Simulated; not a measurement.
## AlN (F-43m): N_Al, q = −1

Aim: the structure, spin and electronic states of N_Al in AlN (F-43m) with charge −1. The model is a cell of 54 host atoms with 1 Al taken out and 1 N put in.

Main program and level: unnamed code; plane-wave PAW DFT, r2SCAN; relaxation and single points of a defect supercell at fixed charge in a uniform background.

## (1) Set-up

The cell holds 54 atoms: 26 Al and 28 N. Cell: a = 9.270 Å, b = 9.270 Å, c = 9.270 Å, α = 60.0°, β = 60.0°, γ = 60.0°. It derives from AlN (space group F-43m). Nearest the centre at fractional (0.333, 0.667, 0.667): N35 at 0.00 Å, N30 at 1.89 Å, N34 at 1.89 Å, N18 at 1.89 Å, N36 at 1.89 Å, Al25 at 3.09 Å, Al17 at 3.09 Å, Al5 at 3.09 Å. The cell carries charge −1.

Coordinates:

```xyz
54
Lattice="0.0000 6.5546 6.5546 6.5546 0.0000 6.5546 6.5546 6.5546 0.0000" Properties=species:S:1:pos:R:3 pbc="T T T"
Al    0.0000    0.0000    0.0000
N     1.0924    1.0924    1.0924
Al    2.1849    2.1849    0.0000
N     3.2773    3.2773    1.0924
Al    4.3698    4.3698    0.0000
N     5.4622    5.4622    1.0924
Al    2.1849    0.0000    2.1849
N     3.2773    1.0924    3.2773
Al    4.3698    2.1849    2.1849
N     5.4622    3.2773    3.2773
Al    6.5546    4.3698    2.1849
N     7.6471    5.4622    3.2773
Al    4.3698    0.0000    4.3698
N     5.4622    1.0924    5.4622
Al    6.5546    2.1849    4.3698
N     7.6471    3.2773    5.4622
Al    8.7395    4.3698    4.3698
N     9.8320    5.4622    5.4622
Al    0.0000    2.1849    2.1849
N     1.0924    3.2773    3.2773
Al    2.1849    4.3698    2.1849
N     3.2773    5.4622    3.2773
Al    4.3698    6.5546    2.1849
N     5.4622    7.6471    3.2773
Al    2.1849    2.1849    4.3698
N     3.2773    3.2773    5.4622
Al    4.3698    4.3698    4.3698
N     5.4622    5.4622    5.4622
Al    6.5546    6.5546    4.3698
N     7.6471    7.6471    5.4622
Al    4.3698    2.1849    6.5546
N     5.4622    3.2773    7.6471
Al    6.5546    4.3698    6.5546
N     7.6471    5.4622    7.6471
N     8.7395    6.5546    6.5546
N     9.8320    7.6471    7.6471
Al    0.0000    4.3698    4.3698
N     1.0924    5.4622    5.4622
Al    2.1849    6.5546    4.3698
N     3.2773    7.6471    5.4622
Al    4.3698    8.7395    4.3698
N     5.4622    9.8320    5.4622
Al    2.1849    4.3698    6.5546
N     3.2773    5.4622    7.6471
Al    4.3698    6.5546    6.5546
N     5.4622    7.6471    7.6471
Al    6.5546    8.7395    6.5546
N     7.6471    9.8320    7.6471
Al    4.3698    4.3698    8.7395
N     5.4622    5.4622    9.8320
Al    6.5546    6.5546    8.7395
N     7.6471    7.6471    9.8320
Al    8.7395    8.7395    8.7395
N     9.8320    9.8320    9.8320
```

The host's dielectric constants go in as inputs: 4.64 for the electrons alone, 8.52 with the ions, computed on the host (DFPT, PBEsol, on the r2SCAN cell), and a cell off the functional's own equilibrium shifts the ionic part.

The cell's shortest repeat is 9.3 Å.

The total moment is held at 1 μB.

## (2) Relaxing the atoms, r2SCAN

Each atom starts 0.05 Å or so off its site in a random direction: a symmetric start keeps its symmetry, and would miss off-centre moves and Jahn–Teller distortions. Forces are taken at one point at (¼, ¼, ¼). The cell holds 1 electron more than the neutral one, with a uniform background that keeps it neutral on the whole. The electron count is odd, so at least one spin is unpaired; this run locks the moment at 1 μB.

qm1_M1.relax/input.yaml reads:

```yaml
crystal:
  lattice:
    - [0.0, 2.18487925, 2.18487925]
    - [2.18487925, 0.0, 2.18487925]
    - [2.18487925, 2.18487925, 0.0]
  atoms:
    - { symbol: Al, position: [0.0, 0.0, 0.0] }
    - { symbol: "N", position: [0.25, 0.25, 0.25] }
  supercell: [3, 3, 3]
  defects: [{ substitution: { at: 34, symbol: "N" } }]
total_charge: -1
basis:
  ecutwfc: 500
  xc_grid: 2
hamiltonian:
  xc: r2scan
kpoints:
  mp_grid: { grid: [1, 1, 1], shift: [0.25, 0.25, 0.25] }
magnetization:
  spin_polarized: true
  initial_magnetization: 1
  spin_locking: { lock_magnetization: hard }
scf:
  occupations: { method: fixed }
  max_iter: 80
output:
  forces: true
  charged_corrections: { epsilon: 4.64, static_epsilon: 8.52 }
relax:
  f_tol: 0.02
  max_steps: 80
  random_displacement: { amplitude: 0.05, seed: 2582 }
checkpoint:
  write: "../qm1_M1.relax.run"
  compress: false
  write_wavefunctions: true
  write_every: 100000
```

On the command line:

```console
$ dft run input.yaml --threads 4 --pin off --max-ram 7536MiB --backend cpu --events-out ev --progress --plain --runs-dir out
```

Numbers of over 12 decimals in the logs are rounded to 6 here.

The program printed:

```text
[... repeated set-up lines and file paths are left out, and long positions are rounded to six places ...]
Warning: This run holds its total moment fixed (magnetization.spin_locking.lock_magnetization: hard) and mixes its density by anderson or broyden (scf.mixing.algorithm, typed or taken by auto). [...]
Engine: dft, aarch64-unknown-linux-gnu
Pseudopotentials: kind: paw
Pseudopotential: Al, paw, valence charge 3, recommended cutoff 500 eV (meta_gga), Al.paw
Pseudopotential: N, paw, valence charge 5, recommended cutoff 500 eV (meta_gga), N.paw
Functional definition: r2SCAN
  parameter k0 = 0.174
  parameter k1 = 0.065
  parameter a1 = 4.9479
  exchange = r2scan_x(k0 = k0, k1 = k1, a1 = a1)
  correlation = r2scan_c
Crystal: 54 atoms, lattice volume = 563.217 Å³
Basis set: ecut = 500 eV, 14331 PW (Γ), exchange–correlation on 144×144×144 points (8 copies of the dense FFT grid, shifted against one another)
Bands: 164, of which v1, the nominal top of the filled ones, is band 110 counted from 1 (109 counted from 0)
Symmetry: 1 space group operations
k-points: 1
Non-local potential: Al, projectors of the file, l = 0: 2, l = 1: 2, l = 2: 1
Non-local potential: N, projectors of the file, l = 0: 2, l = 1: 2, l = 2: 1
PAW form: soft (Blöchl's): semilocal exchange-correlation on the pseudo side does not see the compensation charge
PAW frozen core: Al, regenerated for the run's functional (the file was generated under x = pbe(κ = 0.804, μ = 0.219515), c = pbe(β = 0.066725))
PAW frozen core: N, regenerated for the run's functional (the file was generated under x = pbe(κ = 0.804, μ = 0.219515), c = pbe(β = 0.066725))
PAW one-centre angular grid: Al, 302 points (default); XC on 160 Gauss nodes
PAW one-centre angular grid: N, 302 points (default); XC on 160 Gauss nodes
Initial density: superposition of atomic densities (chi_scale 0.1, normalization cell, long waves kept (reshape's long-wave potential 0.29 eV rms))
Starting moments: Σ|m| = 1 μB on 54 of 54 sites
Initial wavefunctions: pseudopotential atomic-orbital guess
Functional: x = r2scan, c = r2scan; τ floored in thin density (d = 2e-4 eV/Å³)
SCF iter   1: F=—  HF=-24917.617579 eV  |F-HF|=—  |Δ(HF+E_count)|=         —  Δρ=6.98e-2 (↑6.96e-2 ↓6.98e-2)  dr2=1.48e2  dr2_τ=4.07e0  dr2_m=4.58e-3  M=1.000 μB ∫|m|=1.001 μB  β_m=1.20  ethr=3.10e-3  ⟨swp⟩=5.0  Hψ=1088  notcnv=0  defer=102
preconditioner: auto → Resta (q_TF=auto, 2.331 Å⁻¹)  ε∞=3.4  [insulator: Δε(μ)=0.569 eV  Ē_g=15.072 eV  n_scr=112 (ndim 8)  ℏωp=23.2 eV  f_vac=0.000  ε∞_Penn≈3.4]
spin=Collinear: Resta preconditioning applied to the charge; magnetization (m = ρ↑ − ρ↓) channel mixes plain (no charge-response kernel on spin).
SCF iter   2: F=—  HF=-24889.982885 eV  |F-HF|=—  |Δ(HF+E_count)|=    2.76e1  Δρ=3.58e-2 (↑3.58e-2 ↓3.45e-2)  dr2=3.19e1  dr2_τ=5.34e-1  dr2_m=2.27e-1  M=1.000 μB ∫|m|=1.093 μB  β_m=1.20  ethr=3.10e-3  ⟨swp⟩=3.0  Hψ=582  notcnv=0  defer=104  κ⁻¹=1.0e0(r=1)
SCF iter   3: F=—  HF=-24886.782799 eV  |F-HF|=—  |Δ(HF+E_count)|=    3.20e0  Δρ=2.00e-2 (↑2.00e-2 ↓1.99e-2)  dr2=7.35e0  dr2_τ=7.63e-2  dr2_m=6.45e-3  M=1.000 μB ∫|m|=1.233 μB  β_m=1.20  ethr=3.10e-3  ⟨swp⟩=2.0  Hψ=572  notcnv=0  defer=99  κ⁻¹=8.9e-2(r=2)
SCF iter   4: F=—  HF=-24887.309843 eV  |F-HF|=—  |Δ(HF+E_count)|=   5.27e-1  Δρ=1.24e-2 (↑1.21e-2 ↓1.24e-2)  dr2=1.76e0  dr2_τ=2.63e-2  dr2_m=8.01e-3  M=1.000 μB ∫|m|=1.241 μB  β_m=1.20  ethr=3.10e-3  ⟨swp⟩=3.0  Hψ=498  notcnv=0  defer=104  κ⁻¹=8.5e-3(r=3)
SCF iter   5: F=—  HF=-24887.578795 eV  |F-HF|=—  |Δ(HF+E_count)|=   2.69e-1  Δρ=5.48e-3 (↑5.48e-3 ↓5.42e-3)  dr2=3.32e-1  dr2_τ=7.05e-3  dr2_m=1.22e-3  M=1.000 μB ∫|m|=1.243 μB  β_m=1.20  ethr=8.01e-4  ⟨swp⟩=2.0  Hψ=427  notcnv=0  defer=105  κ⁻¹=2.7e-3(r=4)
SCF iter   6: F=—  HF=-24887.619896 eV  |F-HF|=—  |Δ(HF+E_count)|=   4.11e-2  Δρ=1.34e-3 (↑1.18e-3 ↓1.34e-3)  dr2=1.68e-2  dr2_τ=4.52e-4  dr2_m=1.41e-3  M=1.000 μB ∫|m|=1.261 μB  β_m=1.20  ethr=1.52e-4  ⟨swp⟩=2.0  Hψ=319  notcnv=0  defer=105  κ⁻¹=2.6e-4(r=5)
SCF iter   7: F=—  HF=-24887.627237 eV  |F-HF|=—  |Δ(HF+E_count)|=   7.34e-3  Δρ=6.94e-4 (↑6.94e-4 ↓6.89e-4)  dr2=5.30e-3  dr2_τ=8.82e-5  dr2_m=4.84e-5  M=1.000 μB ∫|m|=1.267 μB  β_m=1.20  ethr=7.66e-6  ⟨swp⟩=2.5  Hψ=512  notcnv=0  defer=105  κ⁻¹=5.7e-5(r=6)
SCF iter   8: F=—  HF=-24887.628318 eV  |F-HF|=—  |Δ(HF+E_count)|=   1.08e-3  Δρ=4.08e-4 (↑4.08e-4 ↓4.01e-4)  dr2=1.86e-3  dr2_τ=3.50e-5  dr2_m=1.47e-5  M=1.000 μB ∫|m|=1.266 μB  β_m=1.20  ethr=2.42e-6  ⟨swp⟩=2.0  Hψ=448  notcnv=0  defer=105  κ⁻¹=9.3e-6(r=7)
SCF iter   9: F=—  HF=-24887.628980 eV  |F-HF|=—  |Δ(HF+E_count)|=   6.63e-4  Δρ=1.08e-4 (↑1.08e-4 ↓1.05e-4)  dr2=1.78e-4  dr2_τ=2.69e-6  dr2_m=2.18e-6  M=1.000 μB ∫|m|=1.266 μB  β_m=1.20  ethr=8.48e-7  ⟨swp⟩=2.0  Hψ=426  notcnv=0  defer=105  κ⁻¹=1.3e-6(r=8)
SCF iter  10: F=—  HF=-24887.629063 eV  |F-HF|=—  |Δ(HF+E_count)|=   8.23e-5  Δρ=5.68e-5 (↑5.68e-5 ↓5.19e-5)  dr2=4.42e-5  dr2_τ=4.90e-7  dr2_m=3.30e-7  M=1.000 μB ∫|m|=1.266 μB  β_m=1.20  ethr=8.14e-8  ⟨swp⟩=2.0  Hψ=396  notcnv=0  defer=105  κ⁻¹=1.7e-6(r=8)
SCF iter  11: F=—  HF=-24887.629067 eV  |F-HF|=—  |Δ(HF+E_count)|=   4.55e-6  Δρ=3.12e-5 (↑3.12e-5 ↓2.98e-5)  dr2=1.21e-5  dr2_τ=1.77e-7  dr2_m=7.16e-8  M=1.000 μB ∫|m|=1.266 μB  β_m=1.20  ethr=2.02e-8  ⟨swp⟩=2.0  Hψ=398  notcnv=0  defer=105  κ⁻¹=1.8e-6(r=8)
SCF iter  12: F=-24887.629069 eV  HF=-24887.629068 eV  |F-HF|=5.83e-7  |Δ(HF+E_count)|=   9.05e-7  Δρ=1.19e-5 (↑1.04e-5 ↓1.19e-5)  dr2=1.18e-6  dr2_τ=3.31e-8  dr2_m=3.56e-8  M=1.000 μB ∫|m|=1.266 μB  ethr=4.57e-9  ⟨swp⟩=3.5  Hψ=774  notcnv=0
SCF 1 converged in 12 iterations: F = -24887.629069 eV  dr2 = 1.18e-6
  greatest PAW one-centre occupation: 0.901 electrons in one spin orbital (limit 2), on the N atom at site 34 (counted from 0), in its partial waves of l = 0
relax step   1: F+E_penalty+E_count = -24887.62906858 eV  Δ(F+E_penalty+E_count) = +0.000e0 eV  max|allowed force component| = 3.817e0 eV/Å  Δτ_max = 0.0000 Å  (12 SCF iters, dr2 threshold 1.00e-5 eV, accepted)
[... the SCF cycles and remarks between the steps are left out from here to the last step ...]
relax step   2: F+E_penalty+E_count = -24889.43249495 eV  Δ(F+E_penalty+E_count) = -1.803e0 eV  max|allowed force component| = 1.779e0 eV/Å  Δτ_max = 0.1987 Å  (8 SCF iters, dr2 threshold 1.00e-4 eV, accepted)
relax step   3: F+E_penalty+E_count = -24890.42470714 eV  Δ(F+E_penalty+E_count) = -9.922e-1 eV  max|allowed force component| = 4.933e-1 eV/Å  Δτ_max = 0.1962 Å  (8 SCF iters, dr2 threshold 1.00e-4 eV, accepted)
[...]
SCF iter   1: F=—  HF=-24890.920083 eV  |F-HF|=—  |Δ(HF+E_count)|=         —  Δρ=9.26e-5 (↑8.76e-5 ↓9.26e-5)  dr2=1.58e-4  dr2_τ=6.06e-5  dr2_m=9.16e-6  M=1.000 μB ∫|m|=1.123 μB  β_m=1.20  ethr=2.43e-7  ⟨swp⟩=4.0  Hψ=651  notcnv=0  defer=105
SCF iter   2: F=—  HF=-24890.920088 eV  |F-HF|=—  |Δ(HF+E_count)|=   5.29e-6  Δρ=4.77e-5 (↑4.61e-5 ↓4.77e-5)  dr2=4.26e-5  dr2_τ=6.47e-7  dr2_m=2.73e-7  M=1.000 μB ∫|m|=1.123 μB  β_m=1.20  ethr=7.19e-8  ⟨swp⟩=2.0  Hψ=564  notcnv=0  defer=98  κ⁻¹=1.0e0(r=1)
SCF iter   3: F=—  HF=-24890.919837 eV  |F-HF|=—  |Δ(HF+E_count)|=   2.52e-4  Δρ=3.02e-5 (↑3.02e-5 ↓3.01e-5)  dr2=1.62e-5  dr2_τ=9.12e-8  dr2_m=3.28e-8  M=1.000 μB ∫|m|=1.123 μB  β_m=1.20  ethr=1.95e-8  ⟨swp⟩=2.0  Hψ=422  notcnv=0  defer=98  κ⁻¹=5.3e-2(r=2)
SCF iter   4: F=—  HF=-24890.919835 eV  |F-HF|=—  |Δ(HF+E_count)|=   1.84e-6  Δρ=1.30e-5 (↑1.30e-5 ↓1.27e-5)  dr2=2.95e-6  dr2_τ=2.39e-8  dr2_m=1.21e-8  M=1.000 μB ∫|m|=1.123 μB  β_m=1.20  ethr=7.41e-9  ⟨swp⟩=2.0  Hψ=449  notcnv=0  defer=98  κ⁻¹=9.2e-3(r=3)
SCF iter   5: F=—  HF=-24890.919835 eV  |F-HF|=—  |Δ(HF+E_count)|=   6.70e-8  Δρ=4.42e-6 (↑4.42e-6 ↓4.38e-6)  dr2=3.40e-7  dr2_τ=4.16e-9  dr2_m=3.22e-9  M=1.000 μB ∫|m|=1.123 μB  β_m=1.20  ethr=1.35e-9  ⟨swp⟩=2.0  Hψ=449  notcnv=0  defer=98  κ⁻¹=1.5e-3(r=4)
SCF iter   6: F=—  HF=-24890.919835 eV  |F-HF|=—  |Δ(HF+E_count)|=   5.28e-8  Δρ=2.54e-6 (↑2.54e-6 ↓2.50e-6)  dr2=1.01e-7  dr2_τ=8.23e-10  dr2_m=7.52e-10  M=1.000 μB ∫|m|=1.123 μB  β_m=1.20  ethr=4.57e-11  ⟨swp⟩=3.5  Hψ=775  notcnv=0  κ⁻¹=3.0e-4(r=5)
SCF iter   7: F=-24890.919835 eV  HF=-24890.919835 eV  |F-HF|=4.14e-9  |Δ(HF+E_count)|=   1.91e-8  Δρ=1.14e-6 (↑1.10e-6 ↓1.14e-6)  dr2=1.82e-8  dr2_τ=2.53e-10  dr2_m=4.07e-10  M=1.000 μB ∫|m|=1.123 μB  ethr=4.57e-11  ⟨swp⟩=3.0  Hψ=774  notcnv=0
SCF 19 converged in 7 iterations: F = -24890.919835 eV  dr2 = 1.82e-8
relax step  19: F+E_penalty+E_count = -24890.91983478 eV  Δ(F+E_penalty+E_count) = -5.072e-5 eV  max|allowed force component| = 8.450e-3 eV/Å  Δτ_max = 0.0018 Å  (7 SCF iters, accepted)
NSCF: frozen V_eff on 1 k-points
the band table was solved once a step of the walk had ended and its energy, with any forces and stress, was formed, with the checks that follow a solve (1894 applications of the Hamiltonian). They found nothing against the state; [...]
iter 1 solved again at ethr=8.32e-12 eV; its pass at ethr=3.10e-3 eV (dr2=1.82e-8 eV) is discarded
SCF iter   1: F=—  HF=-24890.919835 eV  |F-HF|=—  |Δ(HF+E_count)|=         —  Δρ=1.14e-6 (↑1.10e-6 ↓1.14e-6)  dr2=1.82e-8  dr2_τ=2.53e-10  dr2_m=4.07e-10  M=1.000 μB ∫|m|=1.123 μB  β_m=1.20  ethr=8.32e-12  ⟨swp⟩=1.0  Hψ=914  notcnv=0
SCF iter   2: F=-24890.919835 eV  HF=-24890.919835 eV  |F-HF|=2.71e-9  |Δ(HF+E_count)|=   3.21e-9  Δρ=8.07e-7 (↑8.02e-7 ↓8.07e-7)  dr2=1.03e-8  dr2_τ=9.06e-11  dr2_m=4.55e-11  M=1.000 μB ∫|m|=1.123 μB  ethr=8.32e-12  ⟨swp⟩=2.5  Hψ=556  notcnv=0
SCF 20 converged in 2 iterations: F = -24890.919835 eV  dr2 = 1.03e-8
NSCF: frozen V_eff on 1 k-points
the band table was solved once a step of the walk had ended and its energy, with any forces and stress, was formed, with the checks that follow a solve (1296 applications of the Hamiltonian). They found nothing against the state; [...]
SCF converged after 2 iterations
Stability not checked: this state was not tested for a lower state beside it, because the mixer in use, unlike msr1, does not test its closes by its own steps (another_mixer; see scf.mixing.algorithm and scf.lower_state_search)
Magnetization: 1.0000 μB (110.0000 up, 109.0000 down)
Absolute magnetization: 1.1261 μB (∫|ρ↑−ρ↓|, with the PAW one-centre terms)
Spin contamination: 0.0096 ħ² per cell (⟨S²⟩ above its minimum at these occupations)
Per-site moments (μB) at R_I (Å): [(-4.589085964925933e-6, 0.778231), (9.340993308188727e-5, 0.779201), (0.000147169, 0.776233), [... 51 left out ...]
Free energy (F): -24890.919835 eV
Harris-Foulkes:  -24890.919835 eV  (|F-HF|=2.71e-9)
Internal energy: -24890.919835 eV  (E = F + TS)
E sigma→0 (E₀):  -24890.919835 eV
Fermi energy:    8.171069 (↑ 8.171069, ↓ 7.966773) eV
--- Per-component energies (eV) ---
  E_band       = 273.029957
  E_kinetic    = 4453.255933
  E_local      = -6344.362489  (includes V_loc(G=0)·N_el)
  E_nonlocal   = 1506.844071
  E_hartree    = 2204.520413
  E_xc         = -2695.939471
  E_vxc        = -3277.060464  (∫ρ·V_xc dr)
  E_paw        = -15923.071263  (= ΣΔE_a)
  E_vpaw       = -651.948438  (= ΣTr[D̂ρ^β])
  E_aug_tail   = 0.000467  (compensation charges beyond the density's cutoff)
  E_vtau       = 177.259957  (kinetic-family band-sum trace: ∫τ·v_τ [+ j·A + Jᵃ·Aᵃ] dr)
  E_ewald      = -8089.776879
  E_core_change = -2.390618  (= ΣΔE_core)
  E_smearing   = -0.000000  (= −TS)
  E_closure    = -0.000000  (closes the sum)
  E_deformation_potential = -16.950358  (in the stress; not in F)
  Σ components = -24890.919835   (vs F -24890.919835, Δ=0.00e0)
--- Forces (eV/Å), atoms counted from 1 ---
  atom   1  Al    -0.00059804     0.00144322     0.00055960
  atom   2  N     -0.00062484    -0.00097087    -0.00064462
  [... 14 atoms left out ...]
  atom  17  Al    -0.00421953     0.00252412     0.00456157
  atom  18  N     -0.00374626    -0.00182460    -0.00303089
  [... 10 atoms left out ...]
  atom  29  Al     0.00139070    -0.00276133     0.00431512
  atom  30  N     -0.00160487    -0.00011044    -0.00173033
  [... 2 atoms left out ...]
  atom  33  Al     0.00023220     0.00026381    -0.00343428
  atom  34  N     -0.00337606    -0.00271387    -0.00614212
  atom  35  N     -0.00066292    -0.00099488     0.00400937
  atom  36  N      0.00353243     0.00221006    -0.00412526
  [... 14 atoms left out ...]
  atom  51  Al    -0.00031207     0.00452718     0.00089482
  [... 1 atom left out ...]
  atom  53  Al    -0.00889655     0.00279520     0.00015386
  [... 1 atom left out ...]
  max |Σ_I F_I| component: 4.07e-2 eV/Å
--- Charged-cell corrections in eV (Makov–Payne, q = -1.000 e, ε = 8.520) ---
  F (periodic)     = -24890.919835  (uncorrected; the corrections below are reported, never added to it)
  E_corr1          = +0.295549  (monopole, q²α_M/2εL)
  F Makov-Payne    = -24890.624286  (F + E_corr1; no measured alignment; for a localised charge, not one spread in a band: unchecked)
  no potential alignment in this run, which stands beside a crystal: run the host's input off dft write-host-input, and read the two finished runs by dft place-levels (neither reads a slab, a wire or a sheet, whose cell leaves a vacuum)
--- Band table (eV) ---
  k-point 0 ↑: bands = ["-13.0652", "-9.0447", "-8.3518", "-8.0198", [... 156 left out ...] "17.8906", "17.9391", "18.2673", "18.4980"]
  k-point 0 ↓: bands = ["-12.5902", "-9.0381", "-8.3465", "-8.0150", [... 156 left out ...] "17.9212", "17.9841", "18.3198", "18.5553"]
--- Relaxed structure (19 steps of the walk, 17 accepted, 0 SCFs on fresh bases) ---
  F+E_penalty+E_count = -24890.91983478 eV   max|allowed force component| = 8.450e-3 eV/Å
  atoms:
    - { symbol: Al, position: [0.001776, 0.000312, 0.000126] }
    - { symbol: N, position: [0.084329, 0.084604, 0.084630] }
    [... 14 atoms left out ...]
    - { symbol: Al, position: [0.003440, 0.668523, 0.666727] }
    - { symbol: N, position: [0.057756, 0.765402, 0.755459] }
    [... 10 atoms left out ...]
    - { symbol: Al, position: [0.336078, 0.335880, 0.666697] }
    - { symbol: N, position: [0.432964, 0.390244, 0.755385] }
    [... 2 atoms left out ...]
    - { symbol: Al, position: [0.326983, 0.659321, 0.334987] }
    - { symbol: N, position: [0.410037, 0.742338, 0.427090] }
    - { symbol: N, position: [0.318721, 0.651054, 0.587328] }
    - { symbol: N, position: [0.425533, 0.757940, 0.759796] }
    [... 14 atoms left out ...]
    - { symbol: Al, position: [0.671475, 0.662826, 0.337972] }
    [... 1 atom left out ...]
    - { symbol: Al, position: [0.661697, 0.668472, 0.672906] }
    [... 1 atom left out ...]
```

Elapsed: 5.6 min, on 4 threads of Arm Neoverse V1, shared host; peak memory 1.8 GiB.

Step by step:

| step | energy less that of the first step (eV) | largest force component (eV/Å) |
| --- | --- | --- |
| 1 | 0.0000 | 3.8171 |
| 2 | -1.8034 | 1.7790 |
| 3 | -2.7956 | 0.4933 |
| 4 | -2.8929 | 0.3453 |
| 5 | -2.9279 | 0.4210 |
| 6 | -3.0073 | 0.5136 |
| 7 | -3.0727 | 0.3625 |
| 8 | -3.0926 | 0.9201 |
| 9 | -3.1483 | 0.3526 |
| 10 | -3.2304 | 0.5051 |
| 11 | -3.2218 | 0.7389 |
| 12 | -3.2611 | 0.1432 |
| 13 | -3.2733 | 0.1406 |
| 14 | -3.2738 | 0.3112 |
| 15 | -3.2661 | 0.8629 |
| 16 | -3.2879 | 0.0729 |
| 17 | -3.2903 | 0.0330 |
| 18 | -3.2907 | 0.0201 |
| 19 | -3.2908 | 0.0084 |

Relaxation steps 11, 15 were tried and not accepted.

The atoms that moved most (Å, from the sites as typed, ahead of the random displacement, the mean shift of all atoms taken out):

| atom | dx | dy | dz | length |
| --- | --- | --- | --- | --- |
| N35 | -0.624 | -0.623 | -0.199 | 0.904 |
| N18 | 0.135 | -0.140 | -0.067 | 0.206 |
| N30 | -0.139 | 0.134 | -0.067 | 0.205 |
| N36 | 0.115 | 0.115 | 0.110 | 0.196 |
| Al33 | -0.039 | -0.038 | -0.090 | 0.106 |
| N34 | 0.017 | 0.017 | -0.094 | 0.097 |
| N50 | 0.048 | 0.024 | -0.022 | 0.058 |
| N20 | 0.024 | 0.048 | -0.022 | 0.058 |

The largest force component ends at 0.0084 eV/Å, within the tolerance of 0.02 eV/Å. The energy fell by 3.29 eV, counted from the randomly displaced start.

Neighbours of N35 at the end:

| atom | distance (Å) |
| --- | --- |
| N34 | 1.357 |
| N30 | 2.172 |
| N18 | 2.173 |
| Al33 | 2.265 |
| Al29 | 2.569 |
| Al17 | 2.570 |
| N16 | 2.871 |
| N28 | 2.871 |

Among the atoms that came to bonding distance: N34–N35 1.36 Å (from 1.89).

(Continued in part 2 of 2.)

[Logs are printed without paths, hosts, clocks, repeated set-up lines and the standing remarks that a program may print on its own settings, such as how far it seeks lower states.]

[Hosts, paths, dates, database ids (printed as entryN), source tags and the programs' standing remarks are cut or masked in the printed files.]

[A defect's name tells the site on which it was built; relaxed atoms can leave that site.]

[For some hosts the program warned that the k-mesh of the response run may be too coarse for force constants and the static dielectric constant; such warnings are not shown here.]
